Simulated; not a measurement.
# Charge state +2 of Ta_i (4-fold void) in LiTaO3 (R3c), part 2 of 2

One charge state (+2) of a self-interstitial in LiTaO3 (R3c), run in a cell of 80 host atoms with 1 Ta put in.

Plane-wave PAW DFT, PBEsol; relaxation and single points of a defect supercell at fixed charge in a uniform background.

So far: Starting point; Relaxing the atoms, PBEsol.

### 2. Relaxing the atoms, PBEsol (continued)

Level of this step: plane-wave PAW DFT, PBEsol; relaxation of all atoms of a defect supercell at fixed charge in a uniform background.

Step by step:

```csv
step,energy less that of the first step (eV),largest force component (eV/Å)
1,0.0000,23.4684
2,-7.0023,6.9167
3,-10.3673,4.1004
4,-11.5488,1.6109
5,-11.6692,1.5199
6,-11.8672,0.2463
7,-11.8832,0.0853
8,-11.8889,0.0836
9,-11.8920,0.0356
10,-11.8926,0.0135
```

The atoms that moved most (Å, from the sites as typed, ahead of the random displacement, the mean shift of all atoms taken out):

```csv
atom,dx,dy,dz,length
Li2,-0.059,-0.002,0.629,0.632
Ta81,-0.399,0.016,0.039,0.402
Ta4,0.013,-0.033,-0.392,0.394
Li1,0.002,0.012,-0.302,0.302
O16,0.096,0.195,-0.044,0.222
Ta3,0.004,-0.002,0.153,0.153
O48,-0.150,-0.017,-0.022,0.152
O27,0.023,-0.140,0.000,0.142
```

The largest force component ends at 0.0135 eV/Å, within the tolerance of 0.02 eV/Å. The energy fell by 11.89 eV, counted from the randomly displaced start.

Neighbours of Ta81 at the end:

```csv
atom,distance (Å)
O5,2.044
O9,2.059
O48,2.059
O10,2.093
O27,2.095
O16,2.099
Li2,2.400
Ta4,2.528
```

### 3. Levels and charges at this geometry

Defect states can disperse in a cell of this size, so the energy is taken again at a 2×2×2 shifted mesh, on the relaxed structure. This run also reports how far each state near the gap is spread, and the spin density at the nuclei.

The sampling is now a 2×2×2 shifted mesh.

File qp2_M1.point/input.yaml:

```yaml
crystal:
  checkpoint: "../qp2_M1.relax.run"
  host: checkpoint
total_charge: 2
basis:
  ecutwfc: 420
  xc_grid: 2
hamiltonian:
  xc: pbesol
kpoints:
  mp_grid: { grid: [2, 2, 2], shift: [0.5, 0.5, 0.5] }
magnetization:
  spin_polarized: true
  initial_magnetization: 1
  spin_locking: { lock_magnetization: hard }
scf:
  occupations: { method: fermi_dirac, width: 0.01 }
  max_iter: 100
output:
  forces: true
  eigenvalues: true
  charged_corrections:
    epsilon: [5.06, 5.06, 5.17]
    static_epsilon: [42.66, 42.66, 37.55]
    defect_position: [0.37181, 0.285581, 0.319469]
  eigenstates: { localisation: true }
  populations: true
  efg: {}
checkpoint:
  read: "../qp2_M1.relax.run"
  write: "../qp2_M1.point.run"
  compress: false
  write_wavefunctions: false
  write_every: 100000
```

The run is started by

```
$ dft run input.yaml --threads 4 --pin off --max-ram 14131MiB --backend cpu --events-out ev --progress --plain --runs-dir out
```

Numbers of over 12 decimals in the logs are rounded to 6 here.

Output:

```text
[...]
crystal.checkpoint: the structure is that of <dir>, a `relax` run, at its step 10: its result, under pbesol at a charge of 2 e; 81 atoms read, 0 with a starting moment; crystal.structure_sha256 for this input is
Ta: output.efg is read without spin–orbit coupling, which moves field gradients at and beside such atoms by some per cent and up to a factor of two; PAW files take it under magnetization.noncollinear and magnetization.spin_orbit
[...]
Crystal: 81 atoms, lattice volume = 840.170 Å³
Basis set: ecut = 420 eV, 16399 PW (Γ), exchange–correlation on 150×150×150 points (8 copies of the dense FFT grid, shifted against one another)
Bands: 359, of which v1, the nominal top of the filled ones, is band 278 counted from 1 (277 counted from 0)
Symmetry: 1 space group operations
[...]
k-points: 4 of 8 (time reversal used)
[...]
Stability of the state it starts from, as read at its close in the collinear treatment: not read negative (Ritz values of 1 − χ₀K, real part plus size of imaginary part, from 1.2 to 2.1, by its mixing steps under no symmetry); [...]
Starting moments: Σ|m| = 1 μB on 81 of 81 sites; this step starts from the density that it was given
[...]
iter 1 solved again at ethr=7.57e-7 eV; its pass at ethr=3.10e-3 eV (dr2=4.20e-3 eV) is discarded
[...]
SCF iter   8: F=-196996.883474 eV  HF=-196996.883474 eV  |F-HF|=5.24e-10  |Δ(HF+E_count)|=   1.56e-8  Δρ=6.05e-7 (↑6.05e-7 ↓5.65e-7)  dr2=1.28e-8  dr2_m=4.14e-10  M=1.000 μB ∫|m|=1.063 μB  ethr=1.37e-11  ⟨swp⟩=3.0  Hψ=6484  notcnv=0
SCF 1 converged in 8 iterations: F = -196996.883474 eV  dr2 = 1.28e-8
[...]
SCF converged after 8 iterations
[...]
Magnetization: 1.0000 μB (278.0000 up, 277.0000 down)
Absolute magnetization: 1.0686 μB (∫|ρ↑−ρ↓|, with the PAW one-centre terms)
[...]
Per-site moments (μB) at R_I (Å): [(4.2182313154289436e-7, 0.814200), (6.701549071019276e-5, 0.780028), (0.000790147, 0.778459), [... 78 left out ...]
Free energy (F): -196996.883474 eV
[...]
Internal energy: -196996.883474 eV  (E = F + TS)
E sigma→0 (E₀):  -196996.883474 eV
Entropy (-TS):   -0.000000 eV (-0.000 meV/atom)
Fermi energy:    11.779260 (↑ 11.828702, ↓ 11.391697) eV
[...]
--- Forces (eV/Å), atoms counted from 1 ---
  atom   1  Li     0.00067345     0.00020057     0.00674423
  atom   2  Li     0.00839508     0.00420968    -0.01144133
  [... 1 atom left out ...]
  atom   4  Ta     0.00115797     0.02825268     0.08049240
  atom   5  O      0.02416524     0.02162797     0.01799848
  [... 3 atoms left out ...]
  atom   9  O      0.01554600    -0.03587767     0.00650356
  atom  10  O     -0.04722346    -0.04778759    -0.04684277
  [... 5 atoms left out ...]
  atom  16  O     -0.03634422    -0.02878580     0.01319430
  [... 6 atoms left out ...]
  atom  23  Ta     0.01430906     0.05523053    -0.01040473
  [... 3 atoms left out ...]
  atom  27  O      0.00613169    -0.01405887     0.01764532
  [... 20 atoms left out ...]
  atom  48  O      0.01075340     0.01022864     0.04330293
  [... 32 atoms left out ...]
  atom  81  Ta     0.02992057     0.01663432    -0.08322251
  max |Σ_I F_I| component: 2.71e-5 eV/Å
--- PAW observables at the nuclei: V_zz in 10²¹ V/m², potentials from the cell's mean, atoms counted from 1 ---
  [... 2 lines on atoms farther from the defect left out ...]
  atom   2  Li V_zz =    +0.262273   η = 0.0447   by run symmetry: allowed
            electrostatic potential = -174.448928 V   contact ρ = 93.150564 e/Å³   contact ρ_s (e/Å³): all electrons +0.000377, valence +0.000387
  [... 2 lines on atoms farther from the defect left out ...]
  atom   4  Ta V_zz =   -22.474469   η = 0.1730   by run symmetry: allowed
[...]
atom   5  O  V_zz =    -0.751385   η = 0.9322   by run symmetry: allowed
[...]
atom   9  O  V_zz =    +1.901985   η = 0.9793   by run symmetry: allowed
[...]
atom  10  O  V_zz =    -2.290309   η = 0.2655   by run symmetry: allowed
[...]
atom  16  O  V_zz =    -3.386783   η = 0.7894   by run symmetry: allowed
[...]
atom  23  Ta V_zz =   +12.351476   η = 0.7735   by run symmetry: allowed
[...]
atom  27  O  V_zz =    -2.655771   η = 0.8353   by run symmetry: allowed
[...]
atom  48  O  V_zz =    +2.637722   η = 0.9048   by run symmetry: allowed
[...]
atom  81  Ta V_zz =   -16.446679   η = 0.3785   by run symmetry: allowed
[...]
F Makov-Payne    = n/a  (the rows are of the electrons' constant alone; dft place-levels tells what screens the charge)
[...]
--- Band table (eV; the first three rows and the last of 8) ---
[...]
[... further k-points left out ...]
--- Löwdin populations: 81 sites ---
  site symbol       q [e]    m [muB]
     0     Li      2.2729     0.0001
     1     Li      2.2888     0.0002
  [... 1 atom left out ...]
     3     Ta     11.5523     0.0230
     4      O      6.6909     0.0114
  [... 3 atoms left out ...]
     8      O      6.7290     0.0217
     9      O      6.7211     0.0292
  [... 5 atoms left out ...]
    15      O      6.7365     0.0065
  [... 6 atoms left out ...]
    22     Ta     11.3640     0.0514
  [... 3 atoms left out ...]
    26      O      6.7087     0.0121
  [... 20 atoms left out ...]
    47      O      6.7127     0.0075
  [... 32 atoms left out ...]
    80     Ta     11.8527     0.3457
  spilling = 0.005162 (of n_electrons = 555.000000)
```

The job ended after 3.3 min (4 threads of Arm Neoverse V2, shared host; peak memory 5.9 GiB; 12 min of CPU time).

Under PBEsol at a 2×2×2 shifted mesh the largest force component on this structure is 0.12 eV/Å, so it isn't at rest in these settings.

States next to the filling edge at the first k-point, on the run's own zero (eigenstates.tsv). The participation number counts the atoms that a state is spread over, of 81; bands count from 0.

```csv
spin,band,energy (eV),occupation,participation,largest share on,share
down,271,7.920,1.00,35.9,O26,0.05
down,272,7.948,1.00,30.3,O25,0.08
down,273,7.968,1.00,29.8,O50,0.08
down,274,8.029,1.00,39.5,O57,0.04
down,275,8.041,1.00,39.2,O75,0.06
down,276,10.843,1.00,8.3,Ta81,0.26
down,277,11.962,0.00,19.3,Ta81,0.14
down,278,12.072,0.00,29.0,Ta23,0.07
down,279,12.115,0.00,30.7,Ta64,0.06
down,280,12.195,0.00,31.1,Ta64,0.07
down,281,12.211,0.00,31.9,Ta81,0.09
up,272,7.944,1.00,30.3,O25,0.08
up,273,7.966,1.00,29.5,O50,0.09
up,274,8.026,1.00,39.2,O57,0.04
up,275,8.038,1.00,38.9,O75,0.06
up,276,10.752,1.00,8.5,Ta81,0.26
up,277,11.684,1.00,10.2,Ta81,0.25
up,278,12.027,0.00,26.2,Ta81,0.10
up,279,12.093,0.00,31.2,Ta53,0.06
up,280,12.154,0.00,29.9,Ta64,0.07
up,281,12.179,0.00,30.6,Ta64,0.07
up,282,12.242,0.00,31.1,Ta81,0.09
```

Under PBEsol at the first k-point of a 2×2×2 shifted mesh, the highest filled state is spin up, spread over 10 of 81 atoms, and the lowest empty one, 0.28 eV above it, is spin down, spread over 19 of 81 atoms.

Löwdin populations of the atoms near the centre, and their excess over far atoms of the same element, which can also hold differences between inequivalent host sites (the log counts sites from 0):

```csv
atom,distance from the centre (Å),electrons,excess
Ta81,0.40,11.853,0.542
O48,1.76,6.713,-0.002
O10,1.90,6.721,0.006
O5,1.95,6.691,-0.024
O16,2.29,6.737,0.022
O27,2.35,6.709,-0.006
O9,2.38,6.729,0.014
Li2,2.48,2.289,0.014
```

The largest moments in the atoms' spheres: Ta81 0.15, Ta13 0.09, O10 0.03, Ta23 0.02, O9 0.02, O27 0.02 μB.

Contact couplings A = (2/3) μ0 ge μB gN μN ρs / (2S h), for each element's most abundant magnetic isotope:

```csv
atom,isotope,distance from the centre (Å),contact spin density (e/Å³),A (MHz)
Ta81,181Ta,0.40,-1.29,-103.6
Ta13,181Ta,2.98,-0.992,-79.7
Ta24,181Ta,4.20,0.492,39.6
Ta44,181Ta,3.61,0.247,19.8
Ta74,181Ta,6.10,-0.203,-16.3
Ta4,181Ta,2.53,-0.200,-16.1
Ta43,181Ta,3.47,-0.131,-10.5
Ta23,181Ta,2.73,0.118,9.4
Ta54,181Ta,5.34,-0.0510,-4.1
Ta34,181Ta,5.44,-0.0452,-3.6
```

### 4. Outcome

```json
{
 "charge": "+2",
 "total moment": "1.00 μB, locked in the input",
 "energy gained in the first finished relaxation of this state as set up": "11.89 eV, from the start as set up",
 "largest displacement from the places given at the start": "0.63 Å",
 "neighbours of Ta81": "O 2.04, O 2.06, O 2.06, O 2.09, O 2.10, O 2.10 Å",
 "highest filled state at the first k-point": "spin up, spread over 10 of 81 atoms",
 "lowest empty state at the first k-point": "0.28 eV above it, spin down, spread over 19 of 81 atoms",
 "largest contact hyperfine coupling": "-104 MHz (181Ta, Ta81)"
}
```

In words: At charge +2 the cell relaxes by 11.89 eV from its start (a figure that depends in part on that start) in its first finished relaxation; after the last one (PBEsol) atoms stand up to 0.63 Å from the places given at the start; at the first k-point the highest filled state is spread over 10 of 81 atoms and the lowest empty one lies 0.28 eV above it. The energy fell by 11.893 eV from the randomly displaced start; against the sites as typed, Li2 ends farthest off, by 0.63 Å, once the mean shift is taken out. Limits: PBEsol makes the gap too small and tends to spread out bound carriers; spin–orbit coupling, which can matter with heavy atoms, is left out; force components of up to 0.12 eV/Å remain in a run at the final settings.

[Logs are printed without paths, hosts, clocks, repeated set-up lines and the standing remarks that a program may print on its own settings, such as how far it seeks lower states.]

[Hosts, paths, dates, database ids (printed as entryN), source tags and the programs' standing remarks are cut or masked in the printed files.]

[A defect's name tells the site on which it was built; relaxed atoms can leave that site.]

[For some hosts the program warned that the k-mesh of the response run may be too coarse for force constants and the static dielectric constant; such warnings are not shown here.]
